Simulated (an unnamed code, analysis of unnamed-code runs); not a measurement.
# Migration in SrAl2S4 (Cccm): V_S hop (3.3 Å), charge +2

Wanted: path and barrier of a jump of S in SrAl2S4 (Cccm) at charge +2. The case: V_S hop (3.3 Å), in a cell of 56 host atoms with 1 S taken out.

Method: plane-wave PAW DFT, PBEsol; nudged elastic band between two relaxed defect structures at fixed charge in a uniform background, in the unnamed code.

## (1) The starting structure

The cell holds 55 atoms: 8 Sr, 16 Al and 31 S. Cell: a = 14.695 Å, b = 11.978 Å, c = 11.937 Å, α = 75.8°, β = 52.2°, γ = 52.0°. It derives from SrAl2S4 (space group Cccm). Nearest the centre at fractional (0.249, 0.751, 0.749): S29 at 1.65 Å, Sr2 at 2.60 Å, Sr6 at 2.60 Å, Al10 at 2.69 Å, Al14 at 2.73 Å, S45 at 3.43 Å, S55 at 3.43 Å, S53 at 3.46 Å. The cell carries charge +2.

The cell's shortest repeat is 11.8 Å.

## (2) Relaxation of the start point, charge +2

A barrier is counted from a minimum, so both ends are relaxed first. Small random displacements break the symmetry of the ideal sites, so that the defect can distort if it gains by it. The charge of +2 is set by the electron count, and a uniform background keeps the cell neutral.

qp2.start/input.yaml reads:

```yaml
crystal:
  lattice:
    - [0.0, 10.36681651, 10.41477529]
    - [5.9170856, 0.0, 10.41477529]
    - [5.9170856, 10.36681651, 0.0]
  atoms:
    - { symbol: Sr, position: [0.375, 0.875, 0.125] }
    - { symbol: Sr, position: [0.375, 0.875, 0.625] }
    - { symbol: Sr, position: [0.875, 0.375, 0.125] }
    - { symbol: Sr, position: [0.875, 0.375, 0.625] }
    - { symbol: Sr, position: [0.125, 0.625, 0.375] }
    - { symbol: Sr, position: [0.125, 0.625, 0.875] }
    - { symbol: Sr, position: [0.625, 0.125, 0.375] }
    - { symbol: Sr, position: [0.625, 0.125, 0.875] }
    - { symbol: Al, position: [0.11860937, 0.88139063, 0.11981371] }
    - { symbol: Al, position: [0.11860937, 0.88139063, 0.61981371] }
    - { symbol: Al, position: [0.61860937, 0.38139063, 0.11981371] }
    - { symbol: Al, position: [0.61860937, 0.38139063, 0.61981371] }
    - { symbol: Al, position: [0.38139063, 0.61860937, 0.38018629] }
    - { symbol: Al, position: [0.38139063, 0.61860937, 0.88018629] }
    - { symbol: Al, position: [0.88139063, 0.11860937, 0.38018629] }
    - { symbol: Al, position: [0.88139063, 0.11860937, 0.88018629] }
    - { symbol: Al, position: [0.36981371, 0.13018629, 0.36860937] }
    - { symbol: Al, position: [0.36981371, 0.13018629, 0.86860937] }
    - { symbol: Al, position: [0.86981371, 0.63018629, 0.36860937] }
    - { symbol: Al, position: [0.86981371, 0.63018629, 0.86860937] }
    - { symbol: Al, position: [0.13018629, 0.36981371, 0.13139063] }
    - { symbol: Al, position: [0.13018629, 0.36981371, 0.63139063] }
    - { symbol: Al, position: [0.63018629, 0.86981371, 0.13139063] }
    - { symbol: Al, position: [0.63018629, 0.86981371, 0.63139063] }
    - { symbol: S, position: [0.32363617, 0.67636383, 0.09106716] }
    - { symbol: S, position: [0.82363617, 0.17636383, 0.09106716] }
    - { symbol: S, position: [0.82363617, 0.17636383, 0.59106716] }
    - { symbol: S, position: [0.17636383, 0.82363617, 0.40893284] }
    - { symbol: S, position: [0.17636383, 0.82363617, 0.90893284] }
    - { symbol: S, position: [0.67636383, 0.32363617, 0.40893284] }
    - { symbol: S, position: [0.67636383, 0.32363617, 0.90893284] }
    - { symbol: S, position: [0.34106716, 0.15893284, 0.07363617] }
    - { symbol: S, position: [0.34106716, 0.15893284, 0.57363617] }
    - { symbol: S, position: [0.84106716, 0.65893284, 0.07363617] }
    - { symbol: S, position: [0.84106716, 0.65893284, 0.57363617] }
    - { symbol: S, position: [0.15893284, 0.34106716, 0.42636383] }
    - { symbol: S, position: [0.15893284, 0.34106716, 0.92636383] }
    - { symbol: S, position: [0.65893284, 0.84106716, 0.42636383] }
    - { symbol: S, position: [0.65893284, 0.84106716, 0.92636383] }
    - { symbol: S, position: [0.41743095, 0.91743095, 0.33256905] }
    - { symbol: S, position: [0.41743095, 0.91743095, 0.83256905] }
    - { symbol: S, position: [0.91743095, 0.41743095, 0.33256905] }
    - { symbol: S, position: [0.91743095, 0.41743095, 0.83256905] }
    - { symbol: S, position: [0.08256905, 0.08256905, 0.16743095] }
    - { symbol: S, position: [0.08256905, 0.08256905, 0.66743095] }
    - { symbol: S, position: [0.58256905, 0.58256905, 0.16743095] }
    - { symbol: S, position: [0.58256905, 0.58256905, 0.66743095] }
    - { symbol: S, position: [0.08256905, 0.58256905, 0.16743095] }
    - { symbol: S, position: [0.08256905, 0.58256905, 0.66743095] }
    - { symbol: S, position: [0.58256905, 0.08256905, 0.16743095] }
    - { symbol: S, position: [0.58256905, 0.08256905, 0.66743095] }
    - { symbol: S, position: [0.41743095, 0.41743095, 0.33256905] }
    - { symbol: S, position: [0.41743095, 0.41743095, 0.83256905] }
    - { symbol: S, position: [0.91743095, 0.91743095, 0.33256905] }
    - { symbol: S, position: [0.91743095, 0.91743095, 0.83256905] }
total_charge: 2
basis:
  ecutwfc: 420
  xc_grid: 2
hamiltonian:
  xc: pbesol
kpoints:
  mp_grid: { grid: [1, 1, 1] }
scf:
  occupations: { method: fixed }
  max_iter: 80
output:
  forces: true
relax:
  f_tol: 0.02
  max_steps: 70
  random_displacement: { amplitude: 0.03, seed: 540 }
```

Launch:

```console
$ dft run input.yaml --threads 4 --pin off --max-ram 7536MiB --backend cpu --events-out ev --progress --plain --runs-dir out
```

Numbers of over 12 decimals in the logs are rounded to 6 here.

Log:

```text
[... repeated set-up lines and file paths are left out, and long positions are rounded to six places ...]
The last accepted step is kept in <dir> (removed where the run ends without a failure and the disk answers)
Engine: dft, aarch64-unknown-linux-gnu
Pseudopotentials: kind: paw
Pseudopotential: Sr, paw, valence charge 10, recommended cutoff 420 eV (normal), Sr.paw
Pseudopotential: Al, paw, valence charge 3, recommended cutoff 420 eV (normal), Al.paw
Pseudopotential: S, paw, valence charge 6, recommended cutoff 420 eV (normal), S.paw
Functional definition: PBEsol
  exchange = pbesol_x
  correlation = pbesol_c
Crystal: 55 atoms, lattice volume = 1277.713 Å³
Basis set: ecut = 420 eV, 24919 PW (Γ), exchange–correlation on 200×162×160 points (8 copies of the dense FFT grid, shifted against one another)
Bands: 211, of which v1, the nominal top of the filled ones, is band 156 counted from 1 (155 counted from 0)
Symmetry: 1 space group operations
k-points: 1
Non-local potential: Sr, projectors of the file, l = 0: 3, l = 1: 2, l = 2: 2
Non-local potential: Al, projectors of the file, l = 0: 2, l = 1: 2, l = 2: 1
Non-local potential: S, projectors of the file, l = 0: 2, l = 1: 2, l = 2: 2
PAW form: soft (Blöchl's): semilocal exchange-correlation on the pseudo side does not see the compensation charge
PAW frozen core: Sr, regenerated for the run's functional, and the local potential with it (the file was generated under x = pbe(κ = 0.804, μ = 0.219515), c = pbe(β = 0.066725))
PAW frozen core: Al, regenerated for the run's functional, and the local potential with it (the file was generated under x = pbe(κ = 0.804, μ = 0.219515), c = pbe(β = 0.066725))
PAW frozen core: S, regenerated for the run's functional, and the local potential with it (the file was generated under x = pbe(κ = 0.804, μ = 0.219515), c = pbe(β = 0.066725))
PAW one-centre angular grid: Sr, 110 points (default); XC on 64 Gauss nodes
PAW one-centre angular grid: Al, 110 points (default); XC on 64 Gauss nodes
PAW one-centre angular grid: S, 110 points (default); XC on 64 Gauss nodes
Initial density: superposition of atomic densities (neutral atoms scaled as one to the charged cell's electrons: chi_scale 0, normalization atom), corrected by the library's trained network
Initial wavefunctions: pseudopotential atomic-orbital guess
Functional: x = pbesol(κ = 0.804, μ = 0.123457), c = pbesol(β = 0.046)
SCF iter   1: F=—  HF=-63852.420638 eV  |F-HF|=—  |Δ(HF+E_count)|=         —  Δρ=8.29e-3  dr2=5.77e0  ethr=1.77e-3  ⟨swp⟩=6.0  Hψ=844  notcnv=0  defer=53
preconditioner: auto → Resta (q_TF=auto, 2.157 Å⁻¹)  ε∞=3.4  [insulator: Δε(μ)=1.544 eV  Ē_g=11.569 eV  n_scr=192 (ndim 8)  ℏωp=17.9 eV  f_vac=0.037  ε∞_Penn≈3.4]
SCF iter   2: F=—  HF=-63850.956755 eV  |F-HF|=—  |Δ(HF+E_count)|=    1.46e0  Δρ=4.74e-3  dr2=1.22e0  ethr=1.77e-3  ⟨swp⟩=4.0  Hψ=284  notcnv=0  defer=52
SCF iter   3: F=—  HF=-63850.978479 eV  |F-HF|=—  |Δ(HF+E_count)|=   2.17e-2  Δρ=9.33e-3  dr2=6.92e0  ethr=3.90e-4  ⟨swp⟩=4.0  Hψ=293  notcnv=0  defer=42  recentre
automatic band count: iteration 3 solves 200 bands in place of 211: the levels show a gap, and the empty bands left out lie too high to hold charge; the band table lists the bands solved (type scf.n_extra_bands for more)
SCF iter   4: F=—  HF=-63850.794976 eV  |F-HF|=—  |Δ(HF+E_count)|=   1.84e-1  Δρ=3.35e-3  dr2=8.75e-1  ethr=3.90e-4  ⟨swp⟩=5.0  Hψ=380  notcnv=0  defer=50
automatic band count: iteration 4 solves 211 bands in place of 200: the levels no longer show a gap clear of their residuals, so the SCF keeps every band
SCF iter   5: F=—  HF=-63850.674005 eV  |F-HF|=—  |Δ(HF+E_count)|=   1.21e-1  Δρ=2.10e-3  dr2=3.50e-1  ethr=2.80e-4  ⟨swp⟩=3.0  Hψ=223  notcnv=0  defer=51
SCF iter   6: F=—  HF=-63850.645699 eV  |F-HF|=—  |Δ(HF+E_count)|=   2.83e-2  Δρ=1.60e-3  dr2=2.15e-1  ethr=1.12e-4  ⟨swp⟩=2.0  Hψ=164  notcnv=0  defer=53
SCF iter   7: F=—  HF=-63850.627522 eV  |F-HF|=—  |Δ(HF+E_count)|=   1.82e-2  Δρ=5.01e-4  dr2=1.43e-2  ethr=6.89e-5  ⟨swp⟩=3.0  Hψ=166  notcnv=0  defer=53
SCF iter   8: F=—  HF=-63850.627462 eV  |F-HF|=—  |Δ(HF+E_count)|=   5.92e-5  Δρ=3.28e-4  dr2=6.96e-3  ethr=4.58e-6  ⟨swp⟩=2.0  Hψ=264  notcnv=0  defer=53
SCF iter   9: F=—  HF=-63850.628413 eV  |F-HF|=—  |Δ(HF+E_count)|=   9.51e-4  Δρ=2.35e-4  dr2=4.07e-3  ethr=2.23e-6  ⟨swp⟩=1.0  Hψ=211  notcnv=0  defer=53
SCF iter  10: F=—  HF=-63850.628289 eV  |F-HF|=—  |Δ(HF+E_count)|=   1.24e-4  Δρ=1.00e-4  dr2=7.01e-4  ethr=1.30e-6  ⟨swp⟩=1.0  Hψ=163  notcnv=0  defer=53
SCF iter  11: F=-63850.628264 eV  HF=-63850.628264 eV  |F-HF|=1.25e-7  |Δ(HF+E_count)|=   2.52e-5  Δρ=6.56e-6  dr2=1.49e-6  ethr=3.21e-9  ⟨swp⟩=4.0  Hψ=740  notcnv=0
SCF 1 converged in 11 iterations: F = -63850.628264 eV  dr2 = 1.49e-6
  greatest PAW one-centre occupation: 0.986 electrons in one spin orbital (limit 2), on the Sr atom at site 1 (counted from 0), in its partial waves of l = 0
relax step   1: F+E_penalty+E_count = -63850.62826359 eV  Δ(F+E_penalty+E_count) = +0.000e0 eV  max|allowed force component| = 1.617e0 eV/Å  Δτ_max = 0.0000 Å  (11 SCF iters, dr2 threshold 1.00e-5 eV, accepted)
[... the SCF cycles and remarks between the steps are left out from here to the last step ...]
relax step   2: F+E_penalty+E_count = -63851.79215982 eV  Δ(F+E_penalty+E_count) = -1.164e0 eV  max|allowed force component| = 1.291e0 eV/Å  Δτ_max = 0.1945 Å  (7 SCF iters, dr2 threshold 1.00e-4 eV, accepted)
relax step   3: F+E_penalty+E_count = -63852.30097456 eV  Δ(F+E_penalty+E_count) = -5.088e-1 eV  max|allowed force component| = 7.461e-1 eV/Å  Δτ_max = 0.1949 Å  (6 SCF iters, dr2 threshold 1.00e-4 eV, accepted)
relax step   4: F+E_penalty+E_count = -63852.51862598 eV  Δ(F+E_penalty+E_count) = -2.177e-1 eV  max|allowed force component| = 6.008e-1 eV/Å  Δτ_max = 0.1998 Å  (6 SCF iters, dr2 threshold 1.00e-4 eV, accepted)
relax step   5: F+E_penalty+E_count = -63852.68056430 eV  Δ(F+E_penalty+E_count) = -1.619e-1 eV  max|allowed force component| = 5.553e-1 eV/Å  Δτ_max = 0.1947 Å  (5 SCF iters, dr2 threshold 1.00e-4 eV, accepted)
relax step   6: F+E_penalty+E_count = -63852.83579367 eV  Δ(F+E_penalty+E_count) = -1.552e-1 eV  max|allowed force component| = 4.194e-1 eV/Å  Δτ_max = 0.1950 Å  (5 SCF iters, dr2 threshold 1.00e-4 eV, accepted)
relax step   7: F+E_penalty+E_count = -63852.91735256 eV  Δ(F+E_penalty+E_count) = -8.156e-2 eV  max|allowed force component| = 2.120e-1 eV/Å  Δτ_max = 0.1959 Å  (5 SCF iters, dr2 threshold 1.00e-4 eV, accepted)
relax step   8: F+E_penalty+E_count = -63852.91687752 eV  Δ(F+E_penalty+E_count) = +4.750e-4 eV  max|allowed force component| = 8.762e-2 eV/Å  Δτ_max = 0.0473 Å  (5 SCF iters, dr2 threshold 1.15e-5 eV, rejected (line search))
relax step   9: F+E_penalty+E_count = -63852.92550436 eV  Δ(F+E_penalty+E_count) = -8.152e-3 eV  max|allowed force component| = 5.081e-2 eV/Å  Δτ_max = 0.0234 Å  (7 SCF iters, accepted)
relax step  10: F+E_penalty+E_count = -63852.92930923 eV  Δ(F+E_penalty+E_count) = -3.805e-3 eV  max|allowed force component| = 4.825e-2 eV/Å  Δτ_max = 0.0320 Å  (7 SCF iters, accepted)
relax step  11: F+E_penalty+E_count = -63852.92979339 eV  Δ(F+E_penalty+E_count) = -4.842e-4 eV  max|allowed force component| = 4.696e-2 eV/Å  Δτ_max = 0.0126 Å  (6 SCF iters, accepted)
relax step  12: F+E_penalty+E_count = -63852.93018409 eV  Δ(F+E_penalty+E_count) = -3.907e-4 eV  max|allowed force component| = 1.051e-2 eV/Å  Δτ_max = 0.0053 Å  (4 SCF iters, dr2 threshold 1.99e-6 eV, accepted)
iter 1 solved again at ethr=9.24e-11 eV; its pass at ethr=3.10e-3 eV (dr2=2.88e-7 eV) is discarded
SCF iter   1: F=—  HF=-63852.930190 eV  |F-HF|=—  |Δ(HF+E_count)|=         —  Δρ=3.40e-6  dr2=2.88e-7  ethr=9.24e-11  ⟨swp⟩=1.0  Hψ=424  notcnv=0  defer=39
automatic band count: iteration 1 solves 200 bands in place of 211: the levels show a gap, and the empty bands left out lie too high to hold charge; the band table lists the bands solved (type scf.n_extra_bands for more)
SCF iter   2: F=-63852.930184 eV  HF=-63852.930184 eV  |F-HF|=7.31e-8  |Δ(HF+E_count)|=   5.82e-6  Δρ=1.91e-6  dr2=8.38e-8  ethr=3.21e-11  ⟨swp⟩=3.0  Hψ=717  notcnv=0
SCF 13 converged in 2 iterations: F = -63852.930184 eV  dr2 = 8.38e-8
relax step  13: F+E_penalty+E_count = -63852.93018418 eV  Δ(F+E_penalty+E_count) = -9.710e-8 eV  max|allowed force component| = 1.052e-2 eV/Å  Δτ_max = 0.0000 Å  (2 SCF iters, accepted)
SCF converged after 2 iterations
Free energy (F): -63852.930184 eV
Harris-Foulkes:  -63852.930184 eV  (|F-HF|=7.31e-8)
Internal energy: -63852.930184 eV  (E = F + TS)
E sigma→0 (E₀):  -63852.930184 eV
Fermi energy:    4.409158 eV
--- Per-component energies (eV) ---
  E_band       = -1029.355557
  E_kinetic    = 5654.087142
  E_local      = -10661.846990  (includes V_loc(G=0)·N_el)
  E_nonlocal   = 2670.364676
  E_hartree    = 3163.135241
  E_xc         = -4986.993174
  E_vxc        = -4471.781538  (∫ρ·V_xc dr)
  E_paw        = -46542.343360  (= ΣΔE_a)
  E_vpaw       = -546.450124  (= ΣTr[D̂ρ^β])
  E_aug_tail   = -0.000002  (compensation charges beyond the density's cutoff)
  E_ewald      = -13152.635149
  E_core_change = 3.301432  (= ΣΔE_core)
  E_smearing   = -0.000000  (= −TS)
  E_closure    = -0.000000  (closes the sum)
  E_deformation_potential = 24.214091  (in the stress; not in F)
  Σ components = -63852.930184   (vs F -63852.930184, Δ=0.00e0)
--- Forces (eV/Å), atoms counted from 1 ---
  atom   1  Sr    -0.00007830    -0.00016256     0.00099654
  atom   2  Sr     0.00031906     0.00014406    -0.00078024
  [... 3 atoms left out ...]
  atom   6  Sr     0.00024062     0.00034313     0.00100295
  [... 3 atoms left out ...]
  atom  10  Al     0.00866081     0.00284633     0.00019494
  [... 3 atoms left out ...]
  atom  14  Al     0.00085583    -0.00040064    -0.00005682
  [... 1 atom left out ...]
  atom  16  Al    -0.01052275    -0.00768551    -0.00013554
  [... 12 atoms left out ...]
  atom  29  S      0.00012560    -0.00017644     0.00020725
  [... 15 atoms left out ...]
  atom  45  S      0.00068310    -0.00056387    -0.00071913
  [... 1 atom left out ...]
  atom  47  S     -0.00193127    -0.00023464    -0.00042668
  [... 5 atoms left out ...]
  atom  53  S     -0.00180612    -0.00036126     0.00040839
  [... 1 atom left out ...]
  atom  55  S      0.00130252    -0.00057012     0.00093181
  max |Σ_I F_I| component: 7.48e-5 eV/Å
--- Relaxed structure (13 steps of the walk, 12 accepted, 0 SCFs on fresh bases) ---
  F+E_penalty+E_count = -63852.93018418 eV   max|allowed force component| = 1.052e-2 eV/Å
  atoms:
    - { symbol: Sr, position: [0.379222, 0.879486, 0.116314] }
    - { symbol: Sr, position: [0.372625, 0.887657, 0.631412] }
    [... 3 atoms left out ...]
    - { symbol: Sr, position: [0.112208, 0.627241, 0.891828] }
    [... 3 atoms left out ...]
    - { symbol: Al, position: [0.022273, 0.977588, 0.616474] }
    [... 3 atoms left out ...]
    - { symbol: Al, position: [0.388375, 0.611494, 0.878793] }
    [... 1 atom left out ...]
    - { symbol: Al, position: [0.882340, 0.117523, 0.886484] }
    [... 12 atoms left out ...]
    - { symbol: S, position: [0.186632, 0.813231, 0.898015] }
    [... 15 atoms left out ...]
    - { symbol: S, position: [0.077526, 0.086549, 0.665786] }
    [... 1 atom left out ...]
    - { symbol: S, position: [0.587209, 0.577827, 0.664703] }
    [... 5 atoms left out ...]
    - { symbol: S, position: [0.422048, 0.412655, 0.829870] }
    [... 1 atom left out ...]
    - { symbol: S, position: [0.913319, 0.922330, 0.829995] }
```

Run time: 59 s. Hardware: 4 threads of Arm Neoverse V2, shared host; peak memory 1.2 GiB; 3.7 min of CPU time.

Step by step:

```csv
step,energy less that of the first step (eV),largest force component (eV/Å)
1,0.0000,1.6175
2,-1.1639,1.2912
3,-1.6727,0.7461
4,-1.8904,0.6008
5,-2.0523,0.5553
6,-2.2075,0.4194
7,-2.2891,0.2120
8,-2.2886,0.0876
9,-2.2972,0.0508
10,-2.3010,0.0483
11,-2.3015,0.0470
12,-2.3019,0.0105
13,-2.3019,0.0105
```

Relaxation step 8 was tried and not accepted.

The atoms that moved most (Å, from the sites as typed, ahead of the random displacement):

```csv
atom,dx,dy,dz,length
Al10,0.550,-1.034,0.000,1.171
Al13,-0.240,-0.413,0.000,0.478
S27,-0.153,0.100,0.000,0.182
Sr6,0.113,0.041,-0.109,0.162
Sr2,0.113,0.041,0.108,0.162
Sr4,0.097,0.051,0.076,0.133
Sr8,0.097,0.051,-0.076,0.133
S29,-0.126,-0.008,0.000,0.126
```

Neighbours of S29 at the end:

```csv
atom,distance (Å)
Al9,2.271
Al14,2.300
Sr6,3.057
Sr2,3.057
S25,3.463
S53,3.696
S47,3.696
S26,3.697
Al16,3.704
```

This step gave:

* free energy: -63852.9302 eV
* largest move from the ideal geometry of this structure, a common shift of the far atoms taken out: 1.203 Å

The relaxation gained 2.302 eV and ended with a largest force component of 0.011 eV/Å.

(Part 1 of 4 ends here.)

[Logs are printed without paths, hosts, clocks, repeated set-up lines and the standing remarks that a program may print on its own settings, such as how far it seeks lower states.]

[Hosts, paths, dates, database ids (printed as entryN), source tags and the programs' standing remarks are cut or masked in the printed files.]
